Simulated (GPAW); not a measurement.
An input for GPAW 26.7.0 (CaS (Oldhamite)):

```python
import json
import numpy as np
from gpaw.mpi import world
from gpaw.response.g0w0 import G0W0

gw = G0W0('full.gpw',
    filename='gw',
    kpts=[0, 12],
    bands=(6, 10),
    ecut=105,
    nbands=112,
    integrate_gamma='WS',
    ppa=True,
    xc='rALDA',
    fxc_mode='GWG')
gw.calculate()
res = {mode: {k: v for k, v in r.items() if k != 'sigma_eskwn'}
       for mode, r in gw.all_results.items()}

if world.rank == 0:
    with open('result.json', 'w') as f:
        json.dump(res, f, default=lambda x: x.tolist())
```

The database entry behind the starting cell differs from later determinations by our own check (0.1 to 0.3 % short, probably kX units), so it need not match the best structure at ambient conditions.

```sh
mpirun -n 4 gpaw python run.py
```

The stored states that it reads are on a 6×6×6 mesh. It takes space group Fm-3m (No. 225, cubic). The conventional cell has a = 5.686 Å, b = 5.686 Å, c = 5.686 Å, α = 90.00°, β = 90.00°, γ = 90.00°. Nearest to Ca lie 6 S at 2.84 Å. Nearest to S lie 6 Ca at 2.84 Å. Farther neighbours and most contacts between anions are not listed.

**Question.** How long will it take on 4 MPI ranks of Intel Xeon Platinum 8259CL at 2.50GHz (Skylake/Cascade Lake), shared host, and how much memory?

It took 5 min; on shared hardware allow 2.5 min to 10 min. Peak host memory was 1.9 GiB.

The screening grows as filled bands × empty bands × pairs of k points, times the square of the screening basis for the matrix.

[Paths, hosts, dates, memory and timing lines, banners, echoed tables and standing remarks are left out of the program output.]

[Logs are printed without paths, hosts, clocks, repeated set-up lines and the standing remarks that a program may print on its own settings, such as how far it seeks lower states.]

[Runs of the session that timed out or met a known fault of the program may be left out.]

[Hosts, paths, dates, database ids (printed as entryN), source tags and the programs' standing remarks are cut or masked in the printed files.]
